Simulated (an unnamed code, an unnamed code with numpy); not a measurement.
# GaAs: band edges against volume, part 2 of 2

How do the gap and the masses of GaAs follow its volume? The cell was relaxed beforehand at this level; its volume lies 0.6 % over that of the starting entry.

unnamed code; DFT r2SCAN, spin-orbit coupling, plane waves, PAW; PAW set soft_1.

So far, gap (eV): step 4 (band edges, V/V0 = 1) 0.866; step 8 (cell volume +2.0 %) 0.708; step 10 (cell volume -4.0 %) 1.20; step 12 (cell volume +4.0 %) 0.556; step 14 (cell volume -6.0 %) 1.37.

**16. Band edges, V/V0 = 1.06**

Input file input.yaml:

```yaml
crystal:
  lattice:
    - [0.0, 2.8880291126, 2.8880291126]
    - [2.8880291126, 0.0, 2.8880291126]
    - [2.8880291126, 2.8880291126, 0.0]
  atoms:
    - { symbol: Ga, position: [0.0, 0.0, 0.0] }
    - { symbol: As, position: [0.75, 0.75, 0.75] }
kpoints:
  mp_grid: { grid: [6, 6, 6] }
hamiltonian:
  xc: r2scan
  pseudopotentials: { kind: paw_fr, paw: { folder: soft_1 } }
scf:
  occupations: { method: gaussian, width: 0.01 }
  n_extra_bands: 16
output:
  eigenvalues: true
  eigenstates:
    kpoints:
      - [0.0, 0.0, 0.0]
      - [0.0, 0.003677153, 0.003677153]
      - [0.003677153, 0.0, 0.003677153]
      - [0.003677153, 0.003677153, 0.0]
      - [0.00260014, 0.00260014, 0.005200279]
      - [-0.00260014, 0.00260014, 0.0]
      - [0.00260014, 0.005200279, 0.00260014]
      - [-0.00260014, 0.0, 0.00260014]
      [... 151 more points cut here ...]
magnetization:
  noncollinear: true
  spin_orbit: true
checkpoint:
  read: start.run
  write: ck
  compress: false
  write_wavefunctions: false
  write_every: 100000
```

Command:

```
dft run input.yaml --threads 4 --pin off --max-ram 9216MiB --backend cpu --events-out ev --progress --plain --runs-dir out
```

Elapsed: 42 s, on 4 threads of Intel Xeon at 2.50GHz (Skylake/Cascade Lake), shared host; peak memory 0.88 GiB.

Principal masses from central differences at 0.008 and 0.03 1/Å; none where several bands meet, where no mass tensor could be fitted or where the gap at the point is too small for a parabola. Band extrema:

| band | point | k1 | k2 | k3 | valleys in the zone | degeneracy | E - E_VBM (eV) | direct gap there (eV) | m1 (m_e) | m2 (m_e) | m3 (m_e) | DOS mass of one valley (m_e) | conductivity mass (m_e) | non-parabolicity (1/eV) |
| --- | --- | --- | --- | --- | --- | --- | --- | --- | --- | --- | --- | --- | --- | --- |
| conduction | Γ | 0 | 0 | 0 | 1 | 2 | 0.4083 | 0.4083 | 0.0271 | 0.0271 | 0.0271 | 0.0271 | 0.0271 | 2.2 |
| conduction | L | 0 | 0.5 | 0 | 4 | 2 | 1.076 | 2.173 | 0.106 | 0.106 | 1.7 | 0.267 | 0.154 | 0.4 |
| valence | Γ | 0 | 0 | 0 | 1 | 4 | 0 | 0.4083 | - | - | - | - | - | - |

The gap is 0.408 eV, -458 meV against the first member of the series.

**17. Cell, V/V0 = 0.91**

The cell differs from the one that the last finished run ended in (a 4.084 → 3.882 Å, b 4.084 → 3.882 Å, c 4.084 → 3.882 Å).

input.yaml, the sections that differ from step 16:

```yaml
crystal:
  lattice:
    - [0.0, 2.7448170903, 2.7448170903]
    - [2.7448170903, 0.0, 2.7448170903]
    - [2.7448170903, 2.7448170903, 0.0]
  atoms:
    - { symbol: Ga, position: [0.0, 0.0, 0.0] }
    - { symbol: As, position: [0.75, 0.75, 0.75] }
scf:
  occupations: { method: gaussian, width: 0.02 }
output:
  forces: true
  stress: true
  eigenvalues: true
# kpoints, hamiltonian, magnetization: as in step 16
# checkpoint: removed
```

It took 9.2 s on 4 threads; peak memory 0.7 GiB; 29 s of CPU time.

The pressure is 8.51 GPa.

The run ends at a pressure of 8.51 GPa.

**18. Band edges, V/V0 = 0.91**

input.yaml, the sections that differ from step 17:

```yaml
scf:
  occupations: { method: gaussian, width: 0.01 }
  n_extra_bands: 16
output:
  eigenvalues: true
  eigenstates:
    kpoints:
      - [0.0, 0.0, 0.0]
      - [0.0, 0.00349481, 0.00349481]
      - [0.00349481, 0.0, 0.00349481]
      - [0.00349481, 0.00349481, 0.0]
      - [0.002471204, 0.002471204, 0.004942407]
      - [-0.002471204, 0.002471204, 0.0]
      - [0.002471204, 0.004942407, 0.002471204]
      - [-0.002471204, 0.0, 0.002471204]
      [... 204 more points cut here ...]
checkpoint:
  read: start.run
  write: ck
  compress: false
  write_wavefunctions: false
  write_every: 100000
# crystal, kpoints, hamiltonian, magnetization: as in step 17
```

Run time: 43 s. Hardware: 4 threads; peak memory 0.91 GiB; 2.7 min of CPU time.

Principal masses from central differences at 0.008 and 0.03 1/Å; none where several bands meet, where no mass tensor could be fitted or where the gap at the point is too small for a parabola. Band extrema:

| band | point | k1 | k2 | k3 | valleys in the zone | degeneracy | E - E_VBM (eV) | direct gap there (eV) | m1 (m_e) | m2 (m_e) | m3 (m_e) | DOS mass of one valley (m_e) | conductivity mass (m_e) | non-parabolicity (1/eV) |
| --- | --- | --- | --- | --- | --- | --- | --- | --- | --- | --- | --- | --- | --- | --- |
| conduction | Γ | 0 | 0 | 0 | 1 | 2 | 1.641 | 1.641 | 0.0834 | 0.0834 | 0.0834 | 0.0834 | 0.0834 | 0.78 |
| conduction | L | 0 | 0.5 | 0 | 4 | 2 | 1.547 | 2.887 | 0.115 | 0.115 | 1.74 | 0.284 | 0.166 | 0.36 |
| valence | Γ | 0 | 0 | 0 | 1 | 4 | 0 | 1.641 | - | - | - | - | - | - |
| conduction | Γ-X 0.87 | 0 | 0.4361 | 0.4361 | 6 | 2 | 1.45 | 4.558 | 0.21 | 0.21 | 1.3 | 0.386 | 0.292 | - |

The gap is 1.450 eV, +584 meV against the first member of the series.

**19. Cell, V/V0 = 0.88**

The cell differs from the one that the last finished run ended in (a 3.882 → 3.839 Å, b 3.882 → 3.839 Å, c 3.882 → 3.839 Å).

input.yaml, the sections that differ from step 18:

```yaml
crystal:
  lattice:
    - [0.0, 2.7143165981, 2.7143165981]
    - [2.7143165981, 0.0, 2.7143165981]
    - [2.7143165981, 2.7143165981, 0.0]
  atoms:
    - { symbol: Ga, position: [0.0, 0.0, 0.0] }
    - { symbol: As, position: [0.75, 0.75, 0.75] }
scf:
  occupations: { method: gaussian, width: 0.02 }
output:
  forces: true
  stress: true
  eigenvalues: true
# kpoints, hamiltonian, magnetization: as in step 18
# checkpoint: removed
```

Wall time 9.1 s (4 threads); peak memory 0.67 GiB; 28 s of CPU time.

The pressure is 12.44 GPa.

The run ends at a pressure of 12.44 GPa.

**20. Band edges, V/V0 = 0.88**

input.yaml, the sections that differ from step 19:

```yaml
scf:
  occupations: { method: gaussian, width: 0.01 }
  n_extra_bands: 16
output:
  eigenvalues: true
  eigenstates:
    kpoints:
      - [0.0, 0.0, 0.0]
      - [0.0, 0.003455975, 0.003455975]
      - [0.003455975, 0.0, 0.003455975]
      - [0.003455975, 0.003455975, 0.0]
      - [0.002443744, 0.002443744, 0.004887487]
      - [-0.002443744, 0.002443744, 0.0]
      - [0.002443744, 0.004887487, 0.002443744]
      - [-0.002443744, 0.0, 0.002443744]
      [... 204 more points cut here ...]
checkpoint:
  read: start.run
  write: ck
  compress: false
  write_wavefunctions: false
  write_every: 100000
# crystal, kpoints, hamiltonian, magnetization: as in step 19
```

It took 41 s on 4 threads; peak memory 0.86 GiB; 2.6 min of CPU time.

Principal masses from central differences at 0.008 and 0.03 1/Å; none where several bands meet, where no mass tensor could be fitted or where the gap at the point is too small for a parabola. Band extrema:

```
      band     point  k1      k2      k3  valleys in the zone  degeneracy  E - E_VBM (eV)  direct gap there (eV)  m1 (m_e)  m2 (m_e)  m3 (m_e)  DOS mass of one valley (m_e)  conductivity mass (m_e)  non-parabolicity (1/eV)
conduction         Γ   0       0       0                    1           2           1.925                  1.925    0.0942    0.0942    0.0942                        0.0942                   0.0942                     0.76
conduction         L   0     0.5       0                    4           2           1.655                  3.055     0.117     0.117      1.76                         0.288                    0.169                     0.35
   valence         Γ   0       0       0                    1           4               0                  1.925         -         -         -                             -                        -                        -
conduction  Γ-X 0.88   0  0.4414  0.4414                    6           2           1.383                  4.642      0.21      0.21      1.54                         0.408                    0.295                        -
```

The gap is 1.383 eV, +517 meV against the first member of the series.

**21. The series**

This step: DFT r2SCAN, spin-orbit coupling, plane waves, PAW; PAW set soft_1 (unnamed code with numpy post-processing).

Volume imposed; symmetry fixes shape and sites; hole masses are thermal values and scatter by a few per cent. Series, by row:

```
V/V0  strain of the first free axis  strain of the second free axis  pressure (GPa)  volume (Å³/atom)  gap (eV)  VBM       CBM  electron conductivity mass (m_e)  hole conductivity mass (m_e)  next valence level below the top (eV)
0.88                              -                               -           12.44                20     1.383    Γ  Γ-X 0.88                             0.295                         0.368                                 0.3446
0.91                              -                               -            8.51             20.68      1.45    Γ  Γ-X 0.87                             0.292                         0.384                                 0.3395
0.94                              -                               -            5.19             21.36      1.37    Γ         Γ                            0.0724                         0.402                                 0.3348
0.96                              -                               -            3.27             21.82     1.197    Γ         Γ                            0.0651                          0.41                                 0.3319
0.98                              -                               -            1.54             22.27     1.029    Γ         Γ                            0.0576                          0.42                                  0.329
   1                              -                               -               0             22.73    0.8659    Γ         Γ                            0.0501                         0.436                                 0.3263
1.02                              -                               -           -1.38             23.18    0.7083    Γ         Γ                            0.0425                         0.448                                 0.3237
1.04                              -                               -           -2.61             23.63    0.5558    Γ         Γ                            0.0349                         0.459                                 0.3213
1.06                              -                               -           -3.71             24.09    0.4083    Γ         Γ                            0.0271                         0.469                                 0.3189
```

**22. What came out**

| Property | Result |
| --- | --- |
| V/V0 = 0.88 | gap 1.383 eV, electron conductivity mass 0.295 mₑ, pressure 12.4 GPa |
| V/V0 = 0.91 | gap 1.450 eV, electron conductivity mass 0.292 mₑ, pressure 8.5 GPa |
| V/V0 = 0.94 | gap 1.370 eV, electron conductivity mass 0.0724 mₑ, pressure 5.2 GPa |
| V/V0 = 0.96 | gap 1.197 eV, electron conductivity mass 0.0651 mₑ, pressure 3.3 GPa |
| V/V0 = 0.98 | gap 1.029 eV, electron conductivity mass 0.0576 mₑ, pressure 1.5 GPa |
| V/V0 = 1 | gap 0.866 eV, electron conductivity mass 0.0501 mₑ, pressure 0.0 GPa |
| V/V0 = 1.02 | gap 0.708 eV, electron conductivity mass 0.0425 mₑ, pressure -1.4 GPa |
| V/V0 = 1.04 | gap 0.556 eV, electron conductivity mass 0.0349 mₑ, pressure -2.6 GPa |
| V/V0 = 1.06 | gap 0.408 eV, electron conductivity mass 0.0271 mₑ, pressure -3.7 GPa |

A parabola through the 5 volumes nearest rest with the conduction minimum at Γ gives dE_g/dlnV = -8.00 eV at V/V0 = 1, and the pressures give a bulk modulus of 73 GPa there, so the gap moves by 109 meV/GPa. The structure type is kept, and no dislocations or phase changes relieve the strain. Masses in the series are curvatures where the edge is a single band and thermal averages where it is degenerate or crowded, so they are not all alike in kind. Semilocal functionals usually give gaps that are too small, and light masses that are too light along with them. The PAW files were made for PBE, whichever functional acts on the valence electrons.

[Launcher and loader lines and one remark on files are left out of these logs.]

[Logs are printed without paths, hosts, clocks, repeated set-up lines and the standing remarks that a program may print on its own settings, such as how far it seeks lower states.]

[Hosts, paths, dates, database ids (printed as entryN), source tags and the programs' standing remarks are cut or masked in the printed files.]
